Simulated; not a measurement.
# Quasiparticle gap of TaAgO3 (R3c), part 2 of 3

How far does one-shot GW move the LDA gap of TaAgO3 (R3c)?

LDA, then G0W0 on it, plane waves, PAW. Known limits of the many-body steps: finite bands, screening cutoff and k mesh; no spin-orbit coupling in G0W0; d shells not analysed.

So far: The starting structure; Relaxing the structure.

In doubt: one-shot GW on d or f shells is unsure (step 4), so the values of those runs are not to be relied on.

## 3. The LDA band structure

Level of this step: DFT, LDA, plane waves, PAW; PAW set soft_1.

Levels along a band path and on the mesh show where this functional puts the band edges.

File input.yaml:

```yaml
crystal:
  lattice:
    - [2.76405, 1.5958250116, 4.5719666667]
    - [-2.76405, 1.5958250116, 4.5719666667]
    - [0.0, -3.1916500231, 4.5719666667]
  atoms:
    - { symbol: Ta, position: [-0.0026385787, -0.0026385787, -0.0026385787] }
    - { symbol: Ta, position: [0.4973614213, 0.4973614213, 0.4973614213] }
    - { symbol: Ag, position: [0.249001027, 0.249001027, 0.249001027] }
    - { symbol: Ag, position: [0.749001027, 0.749001027, 0.749001027] }
    - { symbol: O, position: [0.8177770211, 0.6856263691, 0.2524341615] }
    - { symbol: O, position: [0.2524341615, 0.8177770211, 0.6856263691] }
    - { symbol: O, position: [0.6856263691, 0.2524341615, 0.8177770211] }
    - { symbol: O, position: [0.7524341615, 0.1856263691, 0.3177770211] }
    - { symbol: O, position: [0.1856263691, 0.3177770211, 0.7524341615] }
    - { symbol: O, position: [0.3177770211, 0.7524341615, 0.1856263691] }
kpoints:
  mp_grid: { grid: [6, 6, 6] }
  band_path:
    path:
      - [[0.0, 0.0, 0.0], [-0.5, -0.5, -0.5], [-0.24788857, -0.75211143, -0.5]]
      - [[0.24788857, -0.5, -0.24788857], [0.0, -0.5, 0.0], [0.0, 0.0, 0.0], [0.37394429, -0.37394429, 0.0]]
      - [[0.0, -0.62605571, -0.37394429], [0.0, -0.5, -0.5], [0.0, 0.0, 0.0]]
    npoints: 10
hamiltonian:
  xc: lda
  pseudopotentials: { kind: paw, paw: { folder: soft_1 }, xc_functional: pbe }
scf:
  occupations: { method: fermi_dirac, width: 0.02 }
  n_extra_bands: 7
output:
  eigenvalues: true
  forces: true
  stress: true
  write_density: true
  write_potential: true
  elf: true
  volumetric_format: npy
```

On the command line:

```bash
> dft run input.yaml --threads 4 --pin off --max-ram 138240MiB --backend cuda --events-out ev --progress --plain --runs-dir out --devices 1 --max-vram 26GiB
```

Numbers of over 12 decimals in the logs are rounded to 6 here.

Output:

```text
[...]
GPUs: using 1 of 1 available (devices: 1).
[...]
GPU FFT provider: cuFFT
GPU libraries: cuBLAS 13.8.2, cuFFT 12.4.0, cuSOLVER 12.3.4
Crystal: 10 atoms, lattice volume = 121.000 Å³
Basis set: ecut = 420 eV, 2361 PW (Γ)
Bands: 57, of which v1, the nominal top of the filled ones, is band 50 counted from 1 (49 counted from 0)
Symmetry: 6 space group operations
[...]
k-points: 32 of 216 (time reversal used)
[...]
GPU buffer pool allocated for 64000 grid points (all kernels)
[...]
SCF iter   1: F=—  HF=-37620.496505 eV  |F-HF|=—  |Δ(HF+E_count)|=         —  Δρ=6.34e-2  dr2=3.83e0  ethr=3.10e-3  ⟨swp⟩=5.6  Hψ=5834  notcnv=0
[...]
SCF iter   8: F=-37619.613693 eV  HF=-37619.613693 eV  |F-HF|=1.50e-9  |Δ(HF+E_count)|=   3.99e-8  Δρ=6.28e-6  dr2=4.41e-8  ethr=1.00e-10  ⟨swp⟩=12.3  Hψ=14999  notcnv=0
SCF 1 converged in 8 iterations: F = -37619.613693 eV  dr2 = 4.41e-8
[...]
NSCF: frozen V_eff on 73 k-points, pencils in batches of 32, up to order 252
SCF converged after 8 iterations
Free energy (F): -37619.613693 eV
[...]
Internal energy: -37619.613693 eV  (E = F + TS)
E sigma→0 (E₀):  -37619.613693 eV
Fermi energy:    12.135893 eV
[...]
--- Forces (eV/Å), atoms counted from 1 ---
  atom   1  Ta     0.00000000     0.00000000     0.00968818
  atom   2  Ta    -0.00000000     0.00000000     0.00968818
  atom   3  Ag    -0.00000000    -0.00000000    -0.00079976
  atom   4  Ag     0.00000000    -0.00000000    -0.00079976
  atom   5  O      0.00006023    -0.01064173    -0.00296095
  atom   6  O      0.00918589     0.00537303    -0.00296095
  atom   7  O     -0.00924612     0.00526870    -0.00296095
  atom   8  O      0.00924612     0.00526870    -0.00296095
  atom   9  O     -0.00006023    -0.01064173    -0.00296095
  atom  10  O     -0.00918589     0.00537303    -0.00296095
  max |Σ_I F_I| component: 1.11e-5 eV/Å
--- Stress (GPa, compression-positive) ---
       -8.936498      -0.000000      -0.000000
       -0.000000      -8.936498       0.000000
       -0.000000       0.000000      -6.468380
  P = ⅓ Tr σ = -8.1138 GPa (-81.138 kbar)
--- Band table (eV; the first three rows and the last of 32) ---
  k-point 0: bands = [... 46 lower, 10.4646, 10.5447, 11.0529, 11.0529, 13.1844, 13.2600, 13.2600, 13.4985, ... 3 higher]
  k-point 1: bands = [... 46 lower, 10.3942, 10.7620, 11.0009, 11.0866, 13.4357, 13.4883, 13.5753, 14.0192, ... 3 higher]
  k-point 2: bands = [... 46 lower, 10.6806, 10.8104, 11.0164, 11.1239, 13.8510, 14.1553, 14.3141, 15.2686, ... 3 higher]
  k-point 31: bands = [... 46 lower, 10.9156, 10.9156, 10.9156, 10.9156, 14.4900, 14.4900, 15.2880, 15.2880, ... 3 higher]
```

The job ended after 7 s (1 × NVIDIA H100 80GB HBM3 (shared by 3 runs) with 4 threads of AMD EPYC 7R13 (Zen 3), shared host; peak memory 1 GiB; 6.1 s of CPU time).

This step gave:

```yaml
pressure: -8.114 GPa
filled_bands: 50
gap: 1.849 eV
valence_top_at: k = (0.167, 0.167, -0.333)
conduction_bottom_at: F
least_direct_gap: 1.948 eV
```

Over mesh and path the gap is 1.849 eV, from k = (0.167, 0.167, -0.333) to k = (0.000, -0.500, -0.500). The least direct gap found is 1.948 eV, at k = (0.000, -0.500, -0.500). The pressure in this cell is -8 GPa; the cell is kept.

Electronic bands along the path, in eV, zero at the top of the highest nominally filled band:

```csv
point,band 47,band 48,band 49,band 50,band 51,band 52,band 53,band 54
Γ,-0.74,-0.66,-0.15,-0.15,1.98,2.06,2.06,2.29
halfway,-0.78,-0.41,-0.13,-0.13,2.23,2.77,2.77,3.46
T,-0.29,-0.29,-0.29,-0.29,3.29,3.29,4.08,4.08
halfway,-0.37,-0.37,-0.30,-0.30,3.27,3.27,4.03,4.03
H2,-0.41,-0.41,-0.22,-0.22,3.07,3.07,4.07,4.07
jump to H0,-0.41,-0.41,-0.22,-0.22,3.07,3.07,4.07,4.07
halfway,-0.41,-0.41,-0.22,-0.22,3.25,3.25,3.76,3.76
L,-0.34,-0.34,-0.07,-0.07,3.35,3.35,3.84,3.84
halfway,-0.68,-0.34,-0.25,-0.09,2.41,2.57,2.71,3.42
Γ,-0.74,-0.66,-0.15,-0.15,1.98,2.06,2.06,2.29
halfway,-0.65,-0.30,-0.28,-0.11,2.62,2.77,3.01,3.75
S0,-0.49,-0.32,-0.22,-0.11,2.52,3.62,3.90,4.02
jump to S2,-0.49,-0.32,-0.22,-0.11,2.52,3.62,3.90,4.02
halfway,-0.36,-0.27,-0.15,-0.10,2.04,3.65,4.03,4.13
F,-0.26,-0.25,-0.11,-0.10,1.85,3.65,4.04,4.17
halfway,-0.65,-0.30,-0.21,-0.17,1.96,3.09,3.19,3.41
Γ,-0.74,-0.66,-0.15,-0.15,1.98,2.06,2.06,2.29
```

ELF in the ac plane of the conventional cell at fractional y = 0.000, with atoms of Ta and Ag and O within 0.2 Å of it. It is the smooth field of the valence electrons, not physical close to the nuclei.

Values, 24 rows by 15 columns, each cell a mean:
```
0.57 0.65 0.35 0.38 0.54 0.46 0.23 0.07 0.03 0.04 0.08 0.11 0.18 0.56 0.63
0.30 0.25 0.49 0.77 0.79 0.77 0.52 0.16 0.05 0.05 0.14 0.25 0.21 0.18 0.27
0.07 0.19 0.55 0.76 0.79 0.74 0.49 0.16 0.07 0.06 0.13 0.22 0.20 0.12 0.07
0.13 0.11 0.16 0.34 0.45 0.35 0.18 0.13 0.16 0.14 0.08 0.07 0.07 0.08 0.12
0.41 0.33 0.19 0.09 0.07 0.10 0.29 0.55 0.67 0.63 0.41 0.12 0.12 0.27 0.39
0.69 0.52 0.36 0.16 0.06 0.22 0.65 0.76 0.58 0.69 0.73 0.24 0.20 0.44 0.63
0.60 0.48 0.33 0.14 0.06 0.21 0.61 0.77 0.65 0.72 0.71 0.23 0.18 0.41 0.56
0.31 0.24 0.13 0.09 0.10 0.10 0.23 0.46 0.58 0.54 0.32 0.10 0.09 0.19 0.29
0.09 0.10 0.24 0.46 0.55 0.45 0.23 0.11 0.11 0.09 0.07 0.08 0.09 0.08 0.08
0.10 0.20 0.58 0.78 0.79 0.77 0.52 0.17 0.06 0.06 0.14 0.26 0.24 0.14 0.10
0.54 0.40 0.40 0.71 0.79 0.75 0.49 0.14 0.05 0.05 0.13 0.24 0.20 0.30 0.51
0.35 0.67 0.41 0.28 0.43 0.36 0.18 0.05 0.03 0.05 0.09 0.11 0.22 0.66 0.52
0.57 0.66 0.32 0.11 0.10 0.06 0.03 0.04 0.14 0.37 0.53 0.48 0.29 0.54 0.63
0.30 0.21 0.18 0.26 0.20 0.08 0.05 0.09 0.34 0.70 0.79 0.79 0.65 0.30 0.28
0.07 0.09 0.16 0.22 0.17 0.08 0.06 0.10 0.33 0.67 0.78 0.78 0.68 0.33 0.09
0.13 0.10 0.07 0.07 0.07 0.11 0.15 0.14 0.14 0.27 0.43 0.41 0.24 0.11 0.12
0.41 0.33 0.18 0.08 0.26 0.56 0.67 0.62 0.42 0.16 0.07 0.08 0.14 0.27 0.39
0.69 0.52 0.31 0.13 0.55 0.76 0.58 0.68 0.75 0.41 0.08 0.10 0.27 0.46 0.62
0.60 0.48 0.28 0.13 0.53 0.77 0.65 0.72 0.73 0.39 0.08 0.09 0.24 0.42 0.56
0.31 0.24 0.13 0.07 0.20 0.46 0.58 0.53 0.33 0.13 0.10 0.09 0.10 0.19 0.29
0.09 0.08 0.08 0.09 0.07 0.08 0.11 0.11 0.15 0.35 0.53 0.53 0.34 0.15 0.09
0.10 0.11 0.19 0.27 0.20 0.08 0.05 0.10 0.35 0.70 0.79 0.79 0.71 0.35 0.11
0.54 0.41 0.21 0.23 0.19 0.08 0.04 0.08 0.31 0.67 0.78 0.77 0.54 0.34 0.50
0.35 0.69 0.42 0.11 0.11 0.07 0.04 0.04 0.11 0.29 0.42 0.37 0.27 0.63 0.51
```
Columns run along a (5.5 Å), rows up along c (13.7 Å), edges of the conventional cell, whose origin can differ from the input's. Atoms in or near the plane, at fractional coordinates: Ta at (0.00, 0.00), Ta at (0.00, 0.50), Ag at (0.00, 0.75), Ag at (0.00, 0.25), O at (0.57, 0.75), O at (0.43, 0.25).

Valence density in the ac plane of the conventional cell at fractional y = 0.000, with atoms of Ta and Ag and O within 0.2 Å of it. It is the smooth field of the valence electrons, not physical close to the nuclei.

Ten steps, logarithmic in the rise over the least value, from '_' (0 e/Å³) to '@' (17 e/Å³), each cell a mean:
```
****==::::::..________..::++**
------==++==::..______....::--
__..::==++==::..________..____
..............______________..
**==::______..------::__..--++
@@%%++..__..--**####==::--##@@
@@##==..____::++##**==..::**%%
==--..______..::--::..____::--
____..::::::..________________
....::==++==::..______........
++==--==++==::________..::--++
****==::::..__________..::**##
****--..__________..::::--++**
--::....________..--++++==::--
______..________..--++++--..__
..________________............
**==::__..::----::______..--++
@@%%++::--**####==..____--##@@
@@##==..--++##**==..____::**%%
==--..__..::--::..______..::--
________________....::::..____
........________..--++++--::..
++==::..________..--++++--==++
****==..__________..::::--**##
```
Columns run along a (5.5 Å), rows up along c (13.7 Å), edges of the conventional cell, whose origin can differ from the input's. Atoms in or near the plane, at fractional coordinates: Ta at (0.00, 0.00), Ta at (0.00, 0.50), Ag at (0.00, 0.75), Ag at (0.00, 0.25), O at (0.57, 0.75), O at (0.43, 0.25).

## 4. One-shot GW

G0W0 replaces the xc potential by a self-energy built once from the orbitals of the start. Levels are corrected in the window of bands that the input names, at points of the mesh.

This step: G0W0 on LDA, plane waves, PAW.

File input.yaml:

```yaml
crystal:
  lattice:
    - [2.76405, 1.5958250116, 4.5719666667]
    - [-2.76405, 1.5958250116, 4.5719666667]
    - [0.0, -3.1916500231, 4.5719666667]
  atoms:
    - { symbol: Ta, position: [-0.0026385787, -0.0026385787, -0.0026385787] }
    - { symbol: Ta, position: [0.4973614213, 0.4973614213, 0.4973614213] }
    - { symbol: Ag, position: [0.249001027, 0.249001027, 0.249001027] }
    - { symbol: Ag, position: [0.749001027, 0.749001027, 0.749001027] }
    - { symbol: O, position: [0.8177770211, 0.6856263691, 0.2524341615] }
    - { symbol: O, position: [0.2524341615, 0.8177770211, 0.6856263691] }
    - { symbol: O, position: [0.6856263691, 0.2524341615, 0.8177770211] }
    - { symbol: O, position: [0.7524341615, 0.1856263691, 0.3177770211] }
    - { symbol: O, position: [0.1856263691, 0.3177770211, 0.7524341615] }
    - { symbol: O, position: [0.3177770211, 0.7524341615, 0.1856263691] }
kpoints:
  mp_grid: { grid: [4, 4, 4] }
hamiltonian:
  xc: lda
  pseudopotentials: { kind: paw, source: dft }
scf:
  occupations: { method: fixed }
gw:
  n_empty_bands: 2035
  ecut_chi: 380
  qp_bands: [v3, c3]
  qp_kpoints: band_edges
  screening: { model: contour_deformation }
```

Output:

```text
GPUs: using 1 of 1 available (devices: 1).
[...]
GPU FFT provider: cuFFT
GPU libraries: cuBLAS 13.8.2, cuFFT 12.4.0, cuSOLVER 12.3.4
Crystal: 10 atoms, lattice volume = 121.000 Å³
Basis set: ecut = 930 eV, 7793 PW (Γ)
Bands: 77, of which v1, the nominal top of the filled ones, is band 64 counted from 1 (63 counted from 0)
Symmetry: 6 space group operations
[...]
k-points: 13 of 64 (time reversal used)
[...]
GPU buffer pool allocated for 262144 grid points (all kernels)
[...]
SCF iter   1: F=—  HF=-51340.236669 eV  |F-HF|=—  |Δ(HF+E_count)|=         —  Δρ=7.37e-2  dr2=4.17e0  ethr=3.10e-3  ⟨swp⟩=4.1  Hψ=3369  notcnv=0  defer=96
[...]
SCF iter   9: F=-51338.949724 eV  HF=-51338.949724 eV  |F-HF|=3.34e-8  |Δ(HF+E_count)|=   1.60e-7  Δρ=7.22e-6  dr2=5.76e-8  ethr=7.81e-11  ⟨swp⟩=9.1  Hψ=3840  notcnv=0
SCF 1 converged in 9 iterations: F = -51338.949724 eV  dr2 = 5.76e-8
[...]
NSCF: frozen V_eff on 13 k-points
the band table was solved once the SCF had ended and its energy, with any forces and stress, was formed, with the checks that follow a solve (3862 applications of the Hamiltonian). They found nothing against the state; the energy, forces and stress were not computed again (output.eigenvalues in the input reference)
[...]
G₀W₀ screening: q 1/13
[... further progress lines ...]
[...]
SCF converged after 9 iterations
Free energy (F): -51338.949724 eV
[...]
Internal energy: -51338.949724 eV  (E = F + TS)
E sigma→0 (E₀):  -51338.949724 eV
Fermi energy:    12.988408 eV
[...]
--- Band table (eV; the first three rows and the last of 13) ---
  k-point 0: bands = [... 60 lower, 12.2747, 12.3445, 12.8535, 12.8535, 14.9867, 15.0630, 15.0630, 15.3012, ... 9 higher]
  k-point 1: bands = [... 60 lower, 12.3272, 12.6604, 12.7514, 12.9112, 15.4194, 15.5777, 15.7155, 16.4245, ... 9 higher]
  k-point 2: bands = [... 60 lower, 12.6708, 12.6708, 12.9323, 12.9323, 16.3560, 16.3560, 16.8557, 16.8557, ... 9 higher]
  k-point 12: bands = [... 60 lower, 12.7182, 12.7182, 12.7182, 12.7182, 16.2969, 16.2969, 17.0983, 17.0983, ... 9 higher]
--- G₀W₀: contour deformation, 7 samples at zero and on the imaginary axis and 2 off it, 64 q-points, 2035 empty bands' worth ---
  eigenvalues of the whole cell's RPA ε∞ on this k-mesh (on a slab, of 1 + 4πα/V) = 6.8005, 6.9227, 6.9227; static W/v taken at q = 0 is 0.145306
  bands read: the sum over 2099 bands ends inside a degenerate multiplet in 4 slots, whose members it reads at an even weight; the widest, k=12: bands 2099 to 2102 (counted from 1) at 1/4 each
  gw.qp_kpoints: band_edges: 13 of 13 stored k-points solved, in 1 pass; an edge of the gap read off the rows below is read off those points alone
    ik  band        ε_KS         Σx   Σc(E_QP)       V_xc       Z   E_QP_lin       E_QP  E_QP is
     0    62     12.3445   -28.9185     4.1982   -23.8325  0.7284    11.4337    11.4567  root
     0    63     12.8535   -29.5042     4.3281   -24.3560  0.7242    12.0176    12.0334  root
     0    64     12.8535   -29.5042     4.3281   -24.3560  0.7242    12.0176    12.0334  root
     0    65     14.9867   -13.5141    -4.6842   -18.7920  0.7879    15.5851    15.5804  root
     0    66     15.0630   -14.4858    -4.9198   -20.0413  0.7819    15.7047    15.6987  root
     0    67     15.0630   -14.4858    -4.9198   -20.0413  0.7819    15.7047    15.6987  root
     1    62     12.6604   -29.9687     4.3189   -24.7768  0.7272    11.7675    11.7873  root
     1    63     12.7514   -30.4520     4.3927   -25.1737  0.7274    11.8459    11.8658  root
     1    64     12.9112   -30.8120     4.4171   -25.5069  0.7281    12.0043    12.0232  root
     1    65     15.4194   -12.9726    -4.9275   -18.5239  0.7844    16.0489    16.0431  root
     1    66     15.5777   -14.1240    -5.0377   -19.8115  0.7755    16.2344    16.2275  root
     1    67     15.7155   -14.5038    -5.0260   -20.1724  0.7697    16.3653    16.3581  root
     2    62     12.6708   -31.6478     4.4988   -26.1915  0.7299    11.6892    11.7133  root
     2    63     12.9323   -31.9440     4.4557   -26.5381  0.7325    11.9594    11.9821  root
     2    64     12.9323   -31.9440     4.4557   -26.5381  0.7325    11.9594    11.9821  root
     2    65     16.3560   -12.4175    -5.4953   -18.6020  0.7741    17.0547    17.0451  root
     2    66     16.3560   -12.4175    -5.4953   -18.6020  0.7741    17.0547    17.0451  root
     2    67     16.8557   -14.5067    -5.5146   -20.6860  0.7493    17.5320    17.5203  root
     3    62     12.7044   -31.2156     4.4577   -25.8278  0.7289    11.7511    11.7743  root
     3    63     12.7988   -30.3580     4.3986   -25.0822  0.7269    11.9028    11.9217  root
     3    64     12.8401   -31.2747     4.4569   -25.9016  0.7292    11.9029    11.9239  root
     3    65     14.9616   -13.7991    -5.0082   -19.4679  0.7838    15.6286    15.6222  root
     3    66     16.0954   -14.6861    -5.0349   -20.3517  0.7651    16.7339    16.7261  root
     3    67     16.1984   -14.1486    -4.9639   -19.7304  0.7653    16.8239    16.8163  root
     4    62     12.6780   -31.6974     4.5066   -26.2467  0.7289    11.7095    11.7339  root
     4    63     12.7320   -31.3057     4.4385   -25.9401  0.7295    11.7822    11.8048  root
     4    64     12.8964   -32.0777     4.4873   -26.6262  0.7324    11.9088    11.9322  root
     4    65     15.5359   -13.8737    -5.0851   -19.6188  0.7743    16.2031    16.1959  root
     4    66     16.5847   -13.9669    -5.3152   -19.9436  0.7597    17.2556    17.2461  root
     4    67     16.9250   -14.3885    -5.4747   -20.5256  0.7491    17.5986    17.5873  root
     5    62     12.6477   -31.3878     4.4861   -25.9623  0.7289    11.6839    11.7083  root
     5    63     12.6623   -31.2400     4.4833   -25.8256  0.7282    11.7073    11.7311  root
     5    64     12.9059   -31.5880     4.4436   -26.2114  0.7310    11.9513    11.9730  root
     5    65     16.0408   -14.1623    -5.1463   -19.9652  0.7657    16.7059    16.6974  root
     5    66     16.1923   -14.9590    -5.0587   -20.6452  0.7599    16.8280    16.8198  root
     5    67     16.5600   -13.2826    -5.2815   -19.2145  0.7661    17.2191    17.2103  root
     6    62     12.7533   -31.7679     4.4760   -26.3524  0.7299    11.7902    11.8138  root
     6    63     12.8921   -32.3754     4.5039   -26.9029  0.7327    11.8992    11.9235  root
     6    64     12.9078   -32.1659     4.4561   -26.7427  0.7332    11.9173    11.9407  root
     6    65     14.8540   -13.1720    -5.1011   -18.9595  0.7856    15.5473    15.5404  root
[...]
11    62     12.5984   -32.5523     4.5557   -26.9983  0.7317    11.5724    11.6001  root
    11    63     12.7861   -32.0062     4.4854   -26.5628  0.7311    11.8038    11.8280  root
    11    64     12.7861   -32.0062     4.4854   -26.5628  0.7311    11.8038    11.8280  root
    11    65     16.0807   -14.5525    -5.0994   -20.2971  0.7615    16.7344    16.7260  root
    11    66     16.0807   -14.5525    -5.0994   -20.2971  0.7615    16.7344    16.7260  root
    11    67     17.0824   -14.9549    -5.5286   -21.1519  0.7421    17.7622    17.7507  root
    12    62     12.7182   -31.5939     4.5245   -26.1282  0.7292    11.7546    11.7771  root
    12    63     12.7182   -31.5939     4.5245   -26.1282  0.7292    11.7546    11.7771  root
    12    64     12.7182   -31.5939     4.5245   -26.1282  0.7292    11.7546    11.7771  root
    12    65     16.2969   -11.9509    -5.4370   -18.0615  0.7771    16.9795    16.9704  root
    12    66     16.2969   -11.9509    -5.4370   -18.0615  0.7771    16.9795    16.9704  root
    12    67     17.0983   -15.0060    -5.6261   -21.2902  0.7392    17.7680    17.7562  root
```

The job ended after 9.3 min (1 × NVIDIA H100 80GB HBM3 (shared by 3 runs) with 4 threads; peak memory 14 GiB).

Numbers from this step:

```
bands summed                                    : 2099
RPA ε∞ on this mesh (eigenvalues)               : 6.800, 6.923, 6.923
plane waves in the screening matrix             : 2049
q-points in the mesh                            : 64
G0W0 gap over the corrected points              : 3.507 eV
k of the valence top                            : 0, 0, 0
k of the conduction bottom                      : 0, -0.5, -0.5
starting gap on the mesh                        : 1.866 eV
Z at the valence top                            : 0.7242
Z at the conduction bottom                      : 0.7856
least direct G0W0 gap over the corrected points : 3.547 eV
```

Over all 13 irreducible mesh points the G0W0 gap is 3.507 eV, from k = Γ to k = (0.000, -0.500, -0.500). The LDA gap of this run on the mesh is 1.866 eV. Other states bound it: the two that bound the G0W0 gap lie 2.000 eV apart in LDA, so state for state the correction is 3.507 − 2.000 = +1.507 eV, while gap against gap it is 3.507 − 1.866 = +1.641 eV. The start of this run differs from the step before in mesh (6×6×6 and 4×4×4), files (soft_1 PAW and hard PAW) and plane-wave cutoff (420 eV and 930 eV).

Labels follow the order of the start: v1 is the top filled band, c1 the lowest empty one; levels that stay degenerate share a row, the window can cut a multiplet, doubted levels are not marked in this list, bands outside the window were not corrected, and the list may be a part of the corrected levels. Levels before and after the correction, in eV, zero at the valence-band top of each column:

```csv
,conduction bottom,valence top
Kohn-Sham,1.87,0.00
G0W0,3.51,0.00
```

```csv
,level,occupation,energy (eV)
Kohn-Sham,Γ v3,2,-0.644
Kohn-Sham,Γ v2-v1,2,-0.135
Kohn-Sham,Γ c1,0,1.998
Kohn-Sham,Γ c2-c3,0,2.075
Kohn-Sham,(0 -0.5 -0.5) v3,2,-0.235
Kohn-Sham,(0 -0.5 -0.5) v2,2,-0.096
Kohn-Sham,(0 -0.5 -0.5) v1,2,-0.081
Kohn-Sham,(0 -0.5 -0.5) c1,0,1.866
Kohn-Sham,(0 -0.5 -0.5) c2,0,3.676
Kohn-Sham,(0 -0.5 -0.5) c3,0,4.066
G0W0,Γ v3,2,-0.577
G0W0,Γ v2-v1,2,0.000
G0W0,Γ c1,0,3.547
G0W0,Γ c2-c3,0,3.665
G0W0,(0 -0.5 -0.5) v3,2,-0.220
G0W0,(0 -0.5 -0.5) v2,2,-0.110
G0W0,(0 -0.5 -0.5) v1,2,-0.093
G0W0,(0 -0.5 -0.5) c1,0,3.507
G0W0,(0 -0.5 -0.5) c2,0,5.296
G0W0,(0 -0.5 -0.5) c3,0,5.671
```

The parts of the quasiparticle energy for the two states that bound the G0W0 gap, in eV on the run's own scale (QP = start + Σx + Σc − Vxc, with Σc at the quasiparticle energy):

```csv
edge,k,band,start,Σx,Σc,Vxc,Z,QP
valence top,Γ,63,12.854,−29.504,4.328,−24.356,0.724,12.033
conduction bottom,"(0.000, -0.500, -0.500)",65,14.854,−13.172,−5.101,−18.959,0.786,15.540
```

(Part 2 of 3 ends here.)

[Paths, hosts, dates, memory and timing lines, banners, echoed tables and standing remarks are left out of the program output.]

[Logs are printed without paths, hosts, clocks, repeated set-up lines and the standing remarks that a program may print on its own settings, such as how far it seeks lower states.]

[Runs of the session that timed out or met a known fault of the program may be left out.]

[Cells called generated may have been cut or substituted from an entry of the Crystallography Open Database or the Materials Project.]

[Hosts, paths, dates, database ids (printed as entryN), source tags and the programs' standing remarks are cut or masked in the printed files.]

[Where an RPA ε∞ is given, it is that of the G0W0 mesh and is not shown converged in it. Names of k-points follow the symmetry that the program found, which can be lower than the space group named. Band edges on a path are those of the sampled points; other points can move an edge, and change direct to indirect where valleys lie close.]

[Hybrid gaps are those of their k-mesh and are not shown converged in it.]
